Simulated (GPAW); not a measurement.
# Energy-loss spectra of TaN at finite momentum

Aim: the loss function of TaN against energy and momentum transfer, as electron energy-loss or inelastic X-ray scattering sees it.

Program: GPAW 26.7.0. Level of theory: DFT, PBE, plane-wave PAW (GPAW data sets), scalar-relativistic, linear-response TDDFT with the ALDA kernel, finite momentum transfer. Results are calculated unless marked as measured.

This is a report of a sequence of runs, with most program output left out.

### 1. The starting structure

The structure is cubic, space group Fm-3m (No. 225). Conventional cell: a = 4.358 Å, b = 4.358 Å, c = 4.358 Å, α = 90.00°, β = 90.00°, γ = 90.00°. Nearest to Ta lie 6 N at 2.18 Å. N has 6 Ta at 2.18 Å nearest. Farther neighbours and most contacts between anions are not listed.

Coordinates:

```cif
data_structure
_symmetry_space_group_name_H-M 'P 1'
_symmetry_Int_Tables_number 1
_cell_length_a 3.0816
_cell_length_b 3.0816
_cell_length_c 3.0816
_cell_angle_alpha 60.000
_cell_angle_beta 60.000
_cell_angle_gamma 60.000
_cell_volume 20.69
loop_
_atom_site_label
_atom_site_type_symbol
_atom_site_fract_x
_atom_site_fract_y
_atom_site_fract_z
_atom_site_occupancy
Ta1 Ta 0.50000 0.50000 0.50000 1
N2 N 0.00000 0.00000 0.00000 1
```

### 2. Ground state

First the ground state: is it a metal or has it a gap?

This step: DFT, PBE, plane-wave PAW (GPAW data sets), scalar-relativistic, ground state (GPAW 26.7.0).

gs.py reads:

```python
from ase import Atoms
from ase.dft.bandgap import bandgap
from gpaw import GPAW, PW, FermiDirac

atoms = Atoms(['Ta', 'N'],
              cell=[[0.000000000000, 2.179000000000, 2.179000000000],
                    [2.179000000000, 0.000000000000, 2.179000000000],
                    [2.179000000000, 2.179000000000, 0.000000000000]],
              scaled_positions=[[0.500000000000, 0.500000000000, 0.500000000000],
                                [0.000000000000, 0.000000000000, 0.000000000000]],
              pbc=[True, True, True])
atoms.calc = GPAW(mode=PW(500), xc='PBE', kpts={'size': (10, 10, 10), 'gamma': True},
                  occupations=FermiDirac(0.05), maxiter=150, txt='gs.txt')
print('energy (eV)', atoms.get_potential_energy())
print('Fermi level (eV)', atoms.calc.get_fermi_level())
print('valence electrons', atoms.calc.get_number_of_electrons())
print('gap (eV)', bandgap(atoms.calc, output=None)[0])
print('direct gap (eV)', bandgap(atoms.calc, direct=True, output=None)[0])
atoms.calc.write('gs.gpw')
```

Command:

```console
OMP_NUM_THREADS=1 python gs.py
```

The job ended after 8 s (1 thread of Arm Neoverse V1, shared host; peak memory 0.13 GiB).

This step gave:

| Item | Value |
| --- | --- |
| energy | -19.36 eV |
| Fermi energy | 16.08 eV |
| electrons | 18 |

There are states at the Fermi level within the smearing, so the occupations stay smeared.

### 3. Bands for the response

The response needs many more empty bands than the density does.

This step: DFT, PBE, plane-wave PAW (GPAW data sets), scalar-relativistic, bands at fixed density (GPAW 26.7.0).

nscf.py reads:

```python
from ase.dft.bandgap import bandgap
from gpaw import GPAW, FermiDirac

calc = GPAW('gs.gpw').fixed_density(kpts={'size': (18, 18, 18), 'gamma': True}, nbands=35, convergence={'bands': 29},
                                    occupations=FermiDirac(0.05), txt='nscf.txt')
print('gap (eV)', bandgap(calc, output=None)[0])
print('direct gap (eV)', bandgap(calc, direct=True, output=None)[0])
print('top band over the Fermi level (eV)', min(calc.get_eigenvalues(kpt=k)[28] for k in range(len(calc.get_ibz_k_points()))) - calc.get_fermi_level())
calc.write('full.gpw', mode='all')
```

Command:

```console
OMP_NUM_THREADS=1 python nscf.py
```

The job ended after 54 s (1 thread; peak memory 0.22 GiB).

### 4. Loss with ALDA

ALDA on top of RPA lets exchange and correlation respond too.

This step: DFT, PBE, plane-wave PAW (GPAW data sets), scalar-relativistic, linear-response TDDFT with the ALDA kernel, finite momentum transfer (GPAW 26.7.0).

eels.py reads:

```python
import numpy as np
from gpaw.response.df import DielectricFunction

df = DielectricFunction('full.gpw', frequencies={'type': 'nonlinear', 'domega0': 0.03, 'omega2': 8},
                        ecut=60,
                        eta=0.2,
                        nbands=29,
                        txt='df.txt')
for i, q_c in enumerate([[0.0555555556, 0.0000000000, 0.0000000000], [0.1111111111, 0.0000000000, 0.0000000000], [0.1666666667, 0.0000000000, 0.0000000000], [0.2222222222, 0.0000000000, 0.0000000000], [0.3333333333, 0.0000000000, 0.0000000000], [0.3888888889, 0.0000000000, 0.0000000000]]):
    df.get_eels_spectrum(xc='ALDA', q_c=np.array(q_c), filename=f'eels_{i}.csv')
```

Command:

```console
OMP_NUM_THREADS=1 python eels.py
```

It took 2.3 min on 1 thread; peak memory 0.42 GiB.

Numbers from this step:

| Item | Value |
| --- | --- |
| centre of weight of the strongest loss peak in the window | 26.11 eV |

The loss function −Im 1/ε(q,E) has structure finer than the step of the table below, so its rows give means over 2 eV, whole bins alone (the curve runs from 0 to 36 eV). Peaks (eV: height): q = 0.14 Å⁻¹ 25.1: 2.24, 28.2: 1.59; q = 0.28 Å⁻¹ 25.6: 2.04; q = 0.42 Å⁻¹ 25.8: 1.91; q = 0.55 Å⁻¹ 26.1: 1.72; q = 0.83 Å⁻¹ 21.0: 0.876, 25.8: 1.30, 29.5: 1.36.

The momentum lies along (-0.58, 0.58, 0.58); sum at mesh points, not converged in k. Table of loss function −Im 1/ε(q,E) by energy loss; means over each step:

| energy loss (eV) | q = 0.14 Å⁻¹ | q = 0.28 Å⁻¹ | q = 0.42 Å⁻¹ | q = 0.55 Å⁻¹ | q = 0.83 Å⁻¹ | q = 0.97 Å⁻¹ |
| --- | --- | --- | --- | --- | --- | --- |
| 2 | 0.0140 | 0.0138 | 0.0181 | 0.0212 | 0.0252 | 0.0255 |
| 4 | 0.171 | 0.160 | 0.141 | 0.121 | 0.0899 | 0.0830 |
| 6 | 0.144 | 0.145 | 0.145 | 0.143 | 0.133 | 0.119 |
| 8 | 0.129 | 0.123 | 0.115 | 0.108 | 0.102 | 0.108 |
| 10 | 0.148 | 0.147 | 0.150 | 0.150 | 0.136 | 0.129 |
| 12 | 0.153 | 0.158 | 0.162 | 0.165 | 0.172 | 0.171 |
| 14 | 0.252 | 0.263 | 0.277 | 0.295 | 0.332 | 0.350 |
| 16 | 0.505 | 0.499 | 0.503 | 0.505 | 0.512 | 0.515 |
| 18 | 0.719 | 0.697 | 0.669 | 0.634 | 0.564 | 0.529 |
| 20 | 0.864 | 0.848 | 0.833 | 0.841 | 0.831 | 0.773 |
| 22 | 0.819 | 0.880 | 0.918 | 0.892 | 0.771 | 0.695 |
| 24 | 1.40 | 1.29 | 1.18 | 1.10 | 0.920 | 0.888 |
| 26 | 1.86 | 1.81 | 1.71 | 1.52 | 1.15 | 1.02 |
| 28 | 1.42 | 1.41 | 1.39 | 1.36 | 1.20 | 1.01 |
| 30 | 1.11 | 1.12 | 1.14 | 1.18 | 1.20 | 1.13 |
| 32 | 0.899 | 0.900 | 0.892 | 0.873 | 0.865 | 0.883 |
| 34 | 0.511 | 0.527 | 0.551 | 0.580 | 0.661 | 0.701 |

### 5. Loss at finite momentum

At finite momentum transfer the loss function −Im 1/ε shows plasmons and single-particle transitions.

This step: DFT, PBE, plane-wave PAW (GPAW data sets), scalar-relativistic, RPA, finite momentum transfer (GPAW 26.7.0).

eels.py: that of step 4 with these lines changed.

```diff
@@ -9,2 +9,2 @@
 for i, q_c in enumerate([[0.0555555556, 0.0000000000, 0.0000000000], [0.1111111111, 0.0000000000, 0.0000000000], [0.1666666667, 0.0000000000, 0.0000000000], [0.2222222222, 0.0000000000, 0.0000000000], [0.3333333333, 0.0000000000, 0.0000000000], [0.3888888889, 0.0000000000, 0.0000000000]]):
-    df.get_eels_spectrum(xc='ALDA', q_c=np.array(q_c), filename=f'eels_{i}.csv')
+    df.get_eels_spectrum(xc='RPA', q_c=np.array(q_c), filename=f'eels_{i}.csv')
```

Command:

```console
OMP_NUM_THREADS=1 python eels.py
```

Elapsed: 2.2 min, on 1 thread; peak memory 0.23 GiB.

The loss function −Im 1/ε(q,E) has structure finer than the step of the table below, so its rows give means over 2 eV, whole bins alone (the curve runs from 0 to 36 eV). Peaks (eV: height): q = 0.14 Å⁻¹ 25.3: 2.26, 28.4: 1.70; q = 0.28 Å⁻¹ 25.8: 2.09, 28.4: 1.63; q = 0.42 Å⁻¹ 25.9: 1.92; q = 0.55 Å⁻¹ 26.3: 1.73; q = 0.83 Å⁻¹ 25.9: 1.24, 29.7: 1.44.

The momentum lies along (-0.58, 0.58, 0.58); sum at mesh points, not converged in k. Table of loss function −Im 1/ε(q,E) by energy loss; means over each step:

| energy loss (eV) | q = 0.14 Å⁻¹ | q = 0.28 Å⁻¹ | q = 0.42 Å⁻¹ | q = 0.55 Å⁻¹ | q = 0.83 Å⁻¹ | q = 0.97 Å⁻¹ |
| --- | --- | --- | --- | --- | --- | --- |
| 2 | 0.0139 | 0.0137 | 0.0178 | 0.0207 | 0.0239 | 0.0238 |
| 4 | 0.170 | 0.158 | 0.138 | 0.117 | 0.0853 | 0.0771 |
| 6 | 0.144 | 0.145 | 0.144 | 0.142 | 0.128 | 0.112 |
| 8 | 0.129 | 0.122 | 0.114 | 0.106 | 0.0969 | 0.102 |
| 10 | 0.147 | 0.146 | 0.148 | 0.147 | 0.129 | 0.121 |
| 12 | 0.153 | 0.157 | 0.159 | 0.161 | 0.161 | 0.157 |
| 14 | 0.248 | 0.258 | 0.269 | 0.282 | 0.307 | 0.308 |
| 16 | 0.496 | 0.489 | 0.491 | 0.491 | 0.488 | 0.487 |
| 18 | 0.733 | 0.706 | 0.671 | 0.628 | 0.543 | 0.500 |
| 20 | 0.892 | 0.869 | 0.844 | 0.838 | 0.800 | 0.732 |
| 22 | 0.829 | 0.887 | 0.918 | 0.889 | 0.759 | 0.676 |
| 24 | 1.38 | 1.28 | 1.18 | 1.09 | 0.890 | 0.840 |
| 26 | 1.94 | 1.87 | 1.73 | 1.52 | 1.12 | 0.974 |
| 28 | 1.49 | 1.48 | 1.46 | 1.43 | 1.22 | 1.01 |
| 30 | 1.18 | 1.20 | 1.23 | 1.27 | 1.28 | 1.19 |
| 32 | 0.885 | 0.892 | 0.892 | 0.886 | 0.898 | 0.914 |
| 34 | 0.526 | 0.541 | 0.563 | 0.592 | 0.677 | 0.717 |

### 6. What came out

| Property | Result |
| --- | --- |
| centre of weight of the strongest loss peak in the window (loss with ALDA, q = 0.14 per Å) | 26.1 eV |

**Reading.** At q = 0.14 Å⁻¹ the loss function has distinct maxima near 19.7 eV, 25.2 eV, 28.2 eV and 32.0 eV. Loss with ALDA: the centre of weight of the main loss peak, taken over the points above half height, moves from 26.1 eV at q = 0.14 Å⁻¹ to 27.0 eV at 0.55 Å⁻¹. Heights and fine structure depend on the k-mesh and the broadening typed. Spin-orbit coupling is left out although heavy atoms are present. The window ends at 36 eV, and stronger loss can lie above it. 

[Machine, clock and banner lines and Python warnings are left out of the logs.]

[Logs are printed without paths, hosts, clocks, repeated set-up lines and the standing remarks that a program may print on its own settings, such as how far it seeks lower states.]

[Hosts, paths, dates, database ids (printed as entryN), source tags and the programs' standing remarks are cut or masked in the printed files.]
